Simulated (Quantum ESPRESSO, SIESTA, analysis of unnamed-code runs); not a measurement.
# K2S (Fm-3m):V_S, a ladder of methods on one cell (SIESTA), part 2 of 5

Question: at which Fermi levels does V_S in K2S (Fm-3m) change its charge, and how much of the answer depends on the basis and the mesh? The model is a cell of 54 host atoms with 1 S taken out.

SIESTA 5.4.2; SIESTA numerical-orbital DFT, PBEsol, DZP basis, PseudoDojo 0.4.1 potentials converted to PSML; charged supercells in a uniform background, point-charge correction with alignment at far sites.

So far. Step 2 (Band edges): The gap at this level is 2.10 eV.

### Step 3. Relaxing each charge state

Level of this step: SIESTA numerical-orbital DFT, PBEsol, DZP basis, PseudoDojo 0.4.1 potentials converted to PSML; relaxation of all atoms of a defect supercell at fixed charge in a uniform background (SIESTA).

Each state starts from the atoms near the defect displaced at random, so that no symmetry of the ideal site is imposed. An odd electron count needs spin polarisation, and the total moment is held fixed to keep the state apart from its neighbours in spin. Basis functions without a nucleus stand at the vacant site, for electrons that may collect there. Charge −1 is shown in full.

Contents of defect.fdf:

```
SystemName                      K36S17
SystemLabel                     defect
NumberOfSpecies                 3
NumberOfAtoms                   54
%block ChemicalSpeciesLabel
  1   19 K
  2   16 S
  3  -16 S_ghost
%endblock ChemicalSpeciesLabel
LatticeConstant                 1.0 Ang
%block LatticeVectors
     0.000000000     7.413878000     7.413878000
    11.120817000     0.000000000    11.120817000
    11.120817000    11.120817000     0.000000000
%endblock LatticeVectors
AtomicCoordinatesFormat         Fractional
%block AtomicCoordinatesAndAtomicSpecies
     0.374999966     0.249999978     0.249999978  1
     0.125000034     0.083333356     0.083333356  1
     0.000000000     0.000000000     0.000000000  2
     0.378303765     0.252291236     0.580995397  1
     0.125000034     0.083333356     0.416666689  1
     0.000000000     0.000000000     0.333333333  2
     0.375586814     0.247104141     0.919985249  1
     0.125000034     0.083333356     0.750000022  1
     0.000000000     0.000000000     0.666666667  2
     0.374999966     0.583333311     0.249999978  1
     0.125000034     0.416666689     0.083333356  1
     0.000000000     0.333333333     0.000000000  2
     0.373826738     0.582007458     0.581592392  1
     0.125000034     0.416666689     0.416666689  1
     0.000000000     0.333333333     0.333333333  2
     0.374999966     0.583333311     0.916666644  1
     0.129560175     0.416556893     0.746709070  1
     0.000000000     0.333333333     0.666666667  2
     0.374999966     0.916666644     0.249999978  1
     0.125000034     0.750000022     0.083333356  1
     0.000000000     0.666666667     0.000000000  2
     0.374999966     0.916666644     0.583333311  1
     0.125000034     0.750000022     0.416666689  1
     0.000000000     0.666666667     0.333333333  2
     0.374999966     0.916666644     0.916666644  1
     0.125000034     0.750000022     0.750000022  1
     0.000000000     0.666666667     0.666666667  2
     0.874999966     0.249999978     0.249999978  1
     0.625000034     0.083333356     0.083333356  1
     0.500000000     0.000000000     0.000000000  2
     0.874779108     0.246385510     0.585050769  1
     0.625000034     0.083333356     0.416666689  1
     0.500000000     0.000000000     0.333333333  2
     0.874999966     0.249999978     0.916666644  1
     0.619994394     0.083179913     0.752962462  1
     0.500000000     0.000000000     0.666666667  2
     0.874999966     0.583333311     0.249999978  1
     0.625000034     0.416666689     0.083333356  1
     0.500000000     0.333333333     0.000000000  2
     0.874999966     0.583333311     0.583333311  1
     0.628972062     0.418048940     0.415910624  1
     0.500000000     0.333333333     0.333333333  2
     0.874999966     0.583333311     0.916666644  1
     0.627989669     0.413535342     0.752270490  1
     0.874999966     0.916666644     0.249999978  1
     0.625000034     0.750000022     0.083333356  1
     0.500000000     0.666666667     0.000000000  2
     0.874999966     0.916666644     0.583333311  1
     0.625000034     0.750000022     0.416666689  1
     0.500000000     0.666666667     0.333333333  2
     0.874999966     0.916666644     0.916666644  1
     0.625000034     0.750000022     0.750000022  1
     0.500000000     0.666666667     0.666666667  2
     0.500000000     0.333333333     0.666666667  3
%endblock AtomicCoordinatesAndAtomicSpecies
%block kgrid.MonkhorstPack
    1   0   0  0.25
    0   1   0  0.25
    0   0   1  0.25
%endblock kgrid.MonkhorstPack
XC.Functional                   GGA
XC.Authors                      PBEsol
PAO.BasisSize                   DZP
PAO.EnergyShift                 0.005 Ry
Mesh.Cutoff                     300 Ry
NetCharge                       -1.0
Spin                            polarized
%block DM.InitSpin
     7   0.200
    13   0.200
    17   0.200
    31   0.200
    41   0.200
%endblock DM.InitSpin
Spin.Fix                        true
Spin.Total                      1.0
OccupationFunction              FD
ElectronicTemperature           0.01 eV
MaxSCFIterations                150
SCF.MustConverge                true
SCF.Mixer.Method                Pulay
SCF.Mixer.Weight                0.1
SCF.Mixer.History               10
SCF.DM.Tolerance                3.0e-4
SCF.H.Tolerance                 3.0e-3 eV
WriteForces                     true
Charge.Mulliken                 end
SaveRho                         true
SaveElectrostaticPotential      true
Charge.Hirshfeld                end
Charge.Voronoi                  end
MD.TypeOfRun                    Broyden
MD.Steps                        90
MD.MaxForceTol                  0.04 eV/Ang
MD.MaxDispl                     0.15 Ang
WriteCoorStep                   true
AtomCoorFormatOut               Fractional
%block Geometry.Constraints
  atom [54]
%endblock Geometry.Constraints
```

On the command line:

```console
$ OMP_NUM_THREADS=1 siesta defect.fdf > defect.out
```

Output:

```text
Version         : 5.4.2

                           ***********************
                           *  WELCOME TO SIESTA  *
                           ***********************

[...]
reinit: Reading from file defect.fdf

reinit: -----------------------------------------------------------------------
reinit: System Name: K36S17
reinit: -----------------------------------------------------------------------
reinit: System Label: defect
reinit: -----------------------------------------------------------------------

[...]
initatom: Reading input for the pseudopotentials and atomic orbitals ----------
Species number:   1 Atomic number:   19 Label: K
Species number:   2 Atomic number:   16 Label: S
Species number:   3 Atomic number:  -16 Label: S_ghost (floating PAOs)

[... pseudopotential checks and orbital generation ...]

prinput: Basis input

PAO.BasisType split

%block ChemicalSpeciesLabel
    1   19 K                       # Species index, atomic number, species label
    2   16 S                       # Species index, atomic number, species label
    3  -16 S_ghost                 # Species index, atomic number, species label
%endblock ChemicalSpeciesLabel

%block PAO.Basis                 # Define Basis set
# WARNING: This information might be incomplete!
K                     4                    # Species label, number of l-shells
 n=3   0   1                         # n, l, Nzeta
   3.714
   1.000
 n=4   0   2                         # n, l, Nzeta
  10.978      8.237
   1.000      1.000
 n=3   1   1                         # n, l, Nzeta
   4.378
   1.000
 n=4   1   1                         # n, l, Nzeta
  10.978
   1.000
S                     2                    # Species label, number of l-shells
 n=3   0   2                         # n, l, Nzeta
   4.781      3.173
   1.000      1.000
 n=3   1   2 P   1                   # n, l, Nzeta, Polarization, NzetaPol
   5.984      4.012
   1.000      1.000
S_ghost               2                    # Species label, number of l-shells
 n=3   0   2                         # n, l, Nzeta
   4.781      3.173
   1.000      1.000
 n=3   1   2 P   1                   # n, l, Nzeta, Polarization, NzetaPol
   5.984      4.012
   1.000      1.000
%endblock PAO.Basis

prinput: ----------------------------------------------------------------------

coor:   Atomic-coordinates input format  =     Fractional

[...]
siesta: System type = bulk

initatomlists: Number of atoms, orbitals, and projectors:     54   558   954

[... echo of the settings ...]

siesta: k-grid: Number of k-points = 1
siesta: k-points from Monkhorst-Pack grid
siesta: k-cutoff (effective) =     5.242 Ang
siesta: k-point supercell and displacements
siesta: k-grid:     1     0     0      0.250
siesta: k-grid:     0     1     0      0.250
siesta: k-grid:     0     0     1      0.250

diag: Algorithm                                     = D&C
diag: Absolute tolerance                            =  0.100E-15
diag: Orthogonalization factor                      =  0.100E-05

superc: Internal auxiliary supercell:     5 x     3 x     3  =      45
superc: Number of atoms, orbitals, and projectors:   2430  25110  42930

siesta: Constraint (1): pos
  [ 54 ]

                     ====================================
                        Begin Broyden opt. move =      0
                     ====================================

[...]
superc: Internal auxiliary supercell:     5 x     3 x     3  =      45
superc: Number of atoms, orbitals, and projectors:   2430  25110  42930

outcell: Unit cell vectors (Ang):
        0.000000    7.413878    7.413878
       11.120817    0.000000   11.120817
       11.120817   11.120817    0.000000

outcell: Cell vector modules (Ang)   :   10.484807   15.727210   15.727210
outcell: Cell angles (23,13,12) (deg):     60.0000     60.0000     60.0000
outcell: Cell volume (Ang**3)        :   1833.7867
[...]
Initializing Density Matrix...

[...]
DM filled with atomic data (user-defined):
Note: For starting DM, Qtot, Tr[D*S] =        427.00000000        426.00000000

InitMesh: MESH = 90 x 144 x 144 = 1866240
InitMesh: Mesh cutoff (required, used) =   300.000   305.462 Ry

[...]
iscf     Eharris(eV)        E_KS(eV)     FreeEng(eV)     dDmax     Ef_up Ef_dn(eV) dHmax(eV)
   scf:    1   -34363.136339   -34487.696647   -34487.696647  0.379302 -3.454352 -4.223782  6.978534
[...]
scf:    2   -34056.295585   -34371.849248   -34371.852000  0.452404 -3.661980 -3.661767 20.614571
[...]
scf:    3   -34533.111594   -34514.192200   -34514.192200  0.401232 -3.459497 -4.395490  1.675641
[...]
scf:    4   -34516.307274   -34516.148315   -34516.148315  0.035757 -3.440271 -4.461938  0.815327
[...]
scf:    5   -34515.578955   -34516.093222   -34516.093222  0.025129 -3.428577 -4.421372  0.639982
[...]
scf:    6   -34516.335537   -34516.353573   -34516.353573  0.014340 -3.412659 -4.406859  0.245383
[...]
scf:    7   -34516.385686   -34516.383082   -34516.383082  0.006541 -3.420072 -4.415226  0.086931
[...]
scf:    8   -34516.384702   -34516.384064   -34516.384064  0.000651 -3.417829 -4.413021  0.037355
[...]
scf:    9   -34516.384638   -34516.384376   -34516.384376  0.000696 -3.416969 -4.412403  0.023198
[...]
spin moment: {S} , |S| = {        0.0        0.0    1.00000 }     1.00000

SCF Convergence by DM+H criterion
[...]
SCF cycle converged after 7 iterations

[...]
siesta: E_KS(eV) =           -34516.5058

siesta: Atomic forces (eV/Ang):
     1   -0.011982    0.005987   -0.000415
     2   -0.001781    0.004267   -0.005986
     3   -0.000149    0.010902   -0.014422
     4   -0.013425    0.000728   -0.011619
     5   -0.010792    0.003209    0.002386
     6   -0.019080    0.005226   -0.002465
     7    0.004269    0.003979    0.000276
     8   -0.005288    0.013925   -0.024216
     9    0.002654    0.003019    0.005797
    10   -0.005895   -0.018505    0.008143
[...]
50   -0.001532   -0.005996    0.003548
    51    0.002081    0.013032   -0.004710
    52    0.003521    0.000574   -0.005480
    53    0.010568    0.000343    0.014197
    54    0.000003   -0.000303    0.000014
   Tot    0.001944   -0.004477   -0.001426
   Max    0.024619
   Res    0.008201    sqrt( Sum f_i^2 / 3N )
   Max    0.024619    constrained

Stress tensor Voigt[x,y,z,yz,xz,xy] (kbar):       -2.45       -2.57       -2.57        0.09       -0.32       -0.35
[...]
outcoor: Relaxed atomic coordinates (fractional):
    0.37540425    0.24998507    0.25024272   1       1  K
    0.12381393    0.08241505    0.08382754   1       2  K
    0.00016527   -0.00011141   -0.00000482   2       3  S
    0.37231125    0.24764906    0.57986055   1       4  K
    0.12529360    0.08272676    0.41632561   1       5  K
    0.00013214    0.00008171    0.33334910   2       6  S
    0.37093924    0.24660056    0.92610856   1       7  K
    0.12518064    0.08266645    0.75130874   1       8  K
    0.00008177   -0.00085631    0.66703393   2       9  S
    0.37376022    0.58374412    0.24997965   1      10  K
    0.12401821    0.41784465    0.08355173   1      11  K
   -0.00020297    0.33331011    0.00029099   2      12  S
    0.37192221    0.59076702    0.58051011   1      13  K
    0.12428391    0.41797398    0.41609141   1      14  K
    0.00110437    0.33305383    0.33301764   2      15  S
[...]
0.00079358    0.33299904    0.66652467   2      18  S
[...]
-0.00018332    0.66660176   -0.00014802   2      21  S
[...]
-0.00014097    0.66669613    0.33336292   2      24  S
[...]
-0.00024580    0.66670339    0.66646695   2      27  S
[...]
0.49960855   -0.00081515    0.00106940   2      30  S
[...]
0.49963737   -0.00008615    0.33373147   2      33  S
[...]
0.50030566   -0.00047096    0.66656334   2      36  S
[...]
0.49993682    0.33314918    0.00084837   2      39  S
[...]
0.50123904    0.33365285    0.33251045   2      42  S
[...]
0.62500194    0.74986016    0.08332066   1      46  K
    0.50052356    0.66645132   -0.00026428   2      47  S
    0.87555023    0.91657940    0.58255659   1      48  K
    0.62600314    0.75008309    0.41624444   1      49  K
    0.50022476    0.66720489    0.33276050   2      50  S
    0.87592710    0.91642164    0.91718225   1      51  K
    0.62479902    0.74989018    0.74994626   1      52  K
    0.49959822    0.66664631    0.66671989   2      53  S
    0.50000000    0.33333333    0.66666667   3      54  S_ghost

[...]
siesta: Final energy (eV):
siesta:  Band Struct. =   -7979.925716
siesta:       Kinetic =   11827.601073
siesta:       Hartree =    8394.958569
[...]
siesta:         Exch. =   -7054.788963
siesta:         Corr. =    -621.311756
[...]
siesta:   Exch.-corr. =   -7676.100719
siesta:  Ion-electron =  -29413.119117
siesta:       Ion-ion =  -17649.845655
[...]
siesta:         Total =  -34516.505849
siesta:      Fermi_up =      -3.362258
siesta:      Fermi_dn =      -4.246879

siesta: Stress tensor (static) (eV/Ang**3):
siesta:    -0.001531   -0.000218   -0.000201
siesta:    -0.000218   -0.001605    0.000056
siesta:    -0.000201    0.000056   -0.001602

siesta: Cell volume =       1833.786703 Ang**3

siesta: Pressure (static):
siesta:                Solid            Molecule  Units
siesta:           0.00001720          0.00001508  Ry/Bohr**3
siesta:           0.00157966          0.00138424  eV/Ang**3
siesta:           2.53088748          2.21779348  kBar

[...]
mulliken: Qtot =      214.000

[...]
mulliken: Qtot =      213.000

Mulliken Atomic Populations:
Atom #   charge [q] valence [e]      Sz [e]  Species
     1     0.387721    8.612279    0.010662  K
     2     0.408125    8.591875    0.034301  K
     3    -0.878192    6.878192   -0.005296  S
     4     0.285039    8.714961    0.045526  K
     5     0.422804    8.577196    0.024899  K
     6    -0.874511    6.874511   -0.000924  S
     7     0.307968    8.692032    0.033093  K
     8     0.423845    8.576155    0.021812  K
     9    -0.866411    6.866411    0.003848  S
    10     0.412227    8.587773    0.023065  K
    11     0.414098    8.585902    0.017255  K
    12    -0.868075    6.868075    0.003806  S
    13     0.301163    8.698837    0.035266  K
    14     0.423390    8.576610    0.022310  K
    15    -0.867215    6.867215    0.003786  S
[...]
18    -0.867389    6.867389    0.003735  S
[...]
21    -0.874236    6.874236   -0.000924  S
[...]
24    -0.877526    6.877526   -0.005299  S
[...]
27    -0.866444    6.866444    0.003782  S
[...]
30    -0.868993    6.868993    0.006157  S
[...]
33    -0.865014    6.865014   -0.005086  S
[...]
36    -0.865693    6.865693   -0.000603  S
[...]
39    -0.865248    6.865248   -0.000624  S
[...]
42    -0.866500    6.866500   -0.000532  S
[...]
46     0.397783    8.602217    0.019228  K
    47    -0.864691    6.864691   -0.005085  S
    48     0.413129    8.586871    0.017047  K
    49     0.411535    8.588465    0.023132  K
    50    -0.869284    6.869284    0.006148  S
    51     0.409123    8.590877    0.034445  K
    52     0.388629    8.611371    0.010452  K
    53    -0.866206    6.866206   -0.000503  S
    54     5.963797    0.036203    0.029043  S_ghost
 Total     5.000000                1.000000

[...]
Job completed
```

The steps and moves of this run count from the displaced start.

Step by step:

```
step  energy less that of the first step (eV)  largest force (eV/Å)
   0                                   0.0000                0.2905
   1                                  -0.0115                0.2748
   2                                  -0.0986                0.0843
   3                                  -0.0980                0.0986
   4                                  -0.1211                0.0284
```

The atoms that moved most (Å):

```
atom      dx      dy      dz  length
 K17   0.083  -0.047  -0.088   0.129
  K4  -0.064  -0.057  -0.096   0.129
 K13   0.085  -0.026   0.083   0.122
 K41  -0.069  -0.082   0.029   0.111
 K31  -0.035   0.047   0.093   0.110
 K35  -0.082   0.064  -0.033   0.109
 K44   0.066   0.018   0.070   0.098
  K7   0.062   0.034  -0.040   0.081
```

Neighbours of the ideal centre at the end:

```
atom  distance (Å)
 K17         3.297
 K13         3.306
  K4         3.308
 K31         3.309
 K44         3.314
 K35         3.315
 K41         3.324
  K7         3.332
```

Energies on the run's own zero. States near gap, by row:

```
spin  k  band  energy (eV)  filled by count
  up  0   210        -6.26                1
  up  0   211       -6.259                1
  up  0   212       -6.255                1
  up  0   213        -4.74                1
  up  0   214       -3.622                1
  up  0   215       -3.104                0
  up  0   216       -3.077                0
  up  0   217       -3.032                0
  up  0   218       -2.486                0
down  0   209       -6.257                1
down  0   210       -6.255                1
down  0   211       -6.255                1
down  0   212        -6.25                1
down  0   213       -4.588                1
down  0   214       -3.517                0
down  0   215       -3.032                0
down  0   216        -3.01                0
down  0   217       -2.959                0
```

Valence density in the bc plane at fractional x = 0.500, through the centre, with atoms of S within 0.45 Å of it. It is the smooth field of the valence electrons, not physical close to the nuclei.

Ten even steps from '0' (0.0 e/Å³) to '9' (1.1 e/Å³), each cell a mean:
```
79941000000137879731000000148789620000000268
45531000110001355421000110002455420000100012
00100000011100001100000122100001100000121000
00000000000000000000000001000000000000011000
00011100000000000011100000000000111000000000
00011110000000000001110001111100012100001111
63100000000000000000000002478641000000012577
58520000000000000000000001497487310000002696
69941000000000000000000000148789620000000268
45531000000000000000000000002455420000110012
00100000121100000000000122100001100000121000
00000000001100000000000001100000000000011000
00011100000000000001000000000000011000000000
00001210000111100001110000111100012100001111
63100000001368752100000001478641000000012577
58620000001379468410000001498487310000002696
79941000000137879731000000148789620000000268
45531000110001355421000110002455420000110012
00100000122100001100000121100001100000121000
00000000001100000000000001000000000000011000
00011100000000000011100000000000111000000000
00001210000111100012210001111100012100001111
63100000001368752100000002478641000000012588
58520000001379468410000001497487310000002695
```
Columns run along b (15.7 Å), rows up along c (15.7 Å). Atoms in or near the plane, at fractional coordinates: S at (0.00, 0.00), S at (0.00, 0.33), S at (0.00, 0.67), S at (0.33, 0.00), S at (0.33, 0.33), S at (0.67, 0.00), S at (0.67, 0.33), S at (0.67, 0.67).

Electrostatic potential energy in the bc plane at fractional x = 0.500, through the centre, with atoms of S within 0.45 Å of it. With pseudopotentials it is smooth inside the atoms' cores, unlike the true potential.

Ten even steps from '0' (-63 eV) to '9' (-2 eV), each cell a mean:
```
11599999999996202799999999985103899999999973
88899999999999988899999999999988999999999999
99999999988999999999999888999999999999888999
99999999999999999999999999999999999999999999
99988999999999999998999999999999988999999999
99998899999999999998899999999999988899999999
79999999999999999999999999976789999999999866
03899999999999999999999999840016999999999820
11599999999999999999999999985103899999999973
88899999999999999999999999999988999999999999
99999999988999999999999988999999999999888999
99999999999999999999999999999999999999999999
99998999999999999999999999999999988999999999
99998889999999999998899999999999988899999999
79999999999986689999999999976789999999999866
03799999999961014899999999850016999999999820
11589999999996201699999999985103899999999973
88899999999999988899999999999988999999999999
99999999988999999999999888999999999999888999
99999999999999999999999999999999999999999999
99998999999999999988999999999999988999999999
99998889999999999998899999999999988899999999
79999999999976689999999999975789999999999865
03899999999961004899999999840016999999999720
```
Columns run along b (15.7 Å; values clipped at the 3rd and 97th percentile), rows up along c (15.7 Å). Atoms in or near the plane, at fractional coordinates: S at (0.00, 0.00), S at (0.00, 0.33), S at (0.00, 0.67), S at (0.33, 0.00), S at (0.33, 0.33), S at (0.67, 0.00), S at (0.67, 0.33), S at (0.67, 0.67).

[end of part 2 of 5]

[Logs are printed without paths, hosts, clocks, repeated set-up lines and the standing remarks that a program may print on its own settings, such as how far it seeks lower states.]

[Hosts, paths, dates, database ids (printed as entryN), source tags and the programs' standing remarks are cut or masked in the printed files.]

[For some hosts the program warned that the k-mesh of the response run may be too coarse for force constants and the static dielectric constant; such warnings are not shown here.]

[Charge tables in the logs are Mulliken or Hirshfeld populations, whose sizes and signs can differ; where basis functions stand at a vacancy, SIESTA counts their charge against the missing atom's valence.]

[In relaxation paths of CP2K, step 0 can be the structure after the first move, since the trajectory file begins there, and the last row can be the final structure solved once more.]

[This study's Quantum ESPRESSO runs used version 7.5.]
